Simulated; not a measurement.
**NiS in P6_3/mmc, not its usual structure: which magnetic order is lowest**

Aim: find out whether NiS in P6_3/mmc, not its usual structure carries moments, and which collinear order costs least.

Main program and level: unnamed code; PBE with U = 6 eV on Ni d; plane-wave spin-polarised DFT, collinear, default PAW files, self-consistent single point.

The database entry behind the starting cell differs from later determinations by our own check (about 0.4 % short), so it need not match the best structure at ambient conditions.

## 1. Starting point

The structure is hexagonal, space group P6_3/mmc (No. 194). The conventional cell has a = 3.425 Å, b = 3.425 Å, c = 5.340 Å, α = 90.00°, β = 90.00°, γ = 120.00°. Nearest to Ni lie 6 S at 2.39 Å and 2 Ni at 2.67 Å. Nearest to S lie 6 Ni at 2.39 Å. Farther neighbours and most contacts between anions are not listed.

## 2. Start 1: ferro ++

The first start has every moment pointing the same way.

File input.yaml:

```yaml
crystal:
  lattice:
    - [3.425, 0.0, 0.0]
    - [-1.7125, 2.966137008, 0.0]
    - [0.0, 0.0, 5.34]
  atoms:
    - { symbol: Ni, position: [0.0, 0.0, 0.0], spin: 2.0 }
    - { symbol: Ni, position: [0.0, 0.0, 0.5], spin: 2.0 }
    - { symbol: S, position: [0.3333333333, 0.6666666667, 0.25] }
    - { symbol: S, position: [0.6666666667, 0.3333333333, 0.75] }
magnetization:
  spin_polarized: true
kpoints:
  mp_grid: { grid: [10, 10, 6] }
hamiltonian:
  xc: pbe
  hubbard: { sites: [{ species: Ni, l: d, u_eff: 6.0 }] }
scf:
  occupations: { method: fermi_dirac, width: 0.05 }
checkpoint:
  write: ground.run
  compress: false
  write_wavefunctions: false
  write_every: 100000
output:
  write_density: true
  write_potential: true
  elf: true
  volumetric_format: npy
```

Started as:

```bash
$ dft run input.yaml --threads 2 --pin off --max-ram 5120MiB --backend cpu --events-out ev --progress --plain --runs-dir out
```

The runs that follow: run 2 (antiferro q=(0,1/2,0) +−+−); start 3: antiferro q=(0,1/2,1/2) +−+−; order 4, typed as antiferro +−; order 5, typed as antiferro q=(0,0,1/2) +−+−; start 6: antiferro q=(0,1/2,0) +−−+; start 7: antiferro q=(0,1/2,1/2) +−+−; start 8: antiferro q=(0,1/2,0) +−+−; run 9 (ferro ++); the states side by side. Settings of the main run: cutoff 420 eV, 10×10×6 k-mesh, Fermi-Dirac occupations, smearing width 0.05 eV, start orbitals atoms.

In doubt: warnings of the run leave room for a lower electronic state (in some of the runs), so energies may not be the lowest and differences between runs may mislead.

Q: Predict the largest site moment in that state.

Opposed moments of equal size cancel, so the cell has no net moment. Symmetry leaves 2 kinds of site among the 4 atoms, and equivalent atoms carry values of equal size. Of the runs that finished, the antiferromagnetic state from the start «antiferro +−» lies lowest, with moments up to 1.35 μB, 100 meV a magnetic atom below the next, another antiferromagnetic state.

| Property | Result |
| --- | --- |
| lowest state found | antiferromagnetic (started as antiferro +−) |
| largest site moment in that state | 1.35 μB |
| net moment a cell in that state | 0 μB |
| next state | antiferromagnetic, 99.7 meV a magnetic atom higher |

Measured cost of this study's runs, whether or not they are used above (SCF, PBE+U, spin-polarised, NiS, cutoff 420 eV), all on 2 threads of Arm Neoverse V2, shared host:

| atoms | k-mesh | runs | wall time |
| --- | --- | --- | --- |
| 4 | 10×10×6 | 3 | 21 to 31 s each |
| 8 | 10×5×6 | 3 | 34 to 73 s each |
| 8 | 12×6×12 | 2 | 1.9 to 2.2 min each |
| 8 | 10×10×3 | 1 | 50 s |

[Logs and program files are shortened in this print: banners, set-up blocks, solver, clock and traceback lines can be left out without a mark of their own.]

[Logs are printed without paths, hosts, clocks, repeated set-up lines and the standing remarks that a program may print on its own settings, such as how far it seeks lower states.]

[Hosts, paths, dates, database ids (printed as entryN), source tags and the programs' standing remarks are cut or masked in the printed files.]

[Where a cell is said to come from a database of computed structures, the database is the Materials Project.]
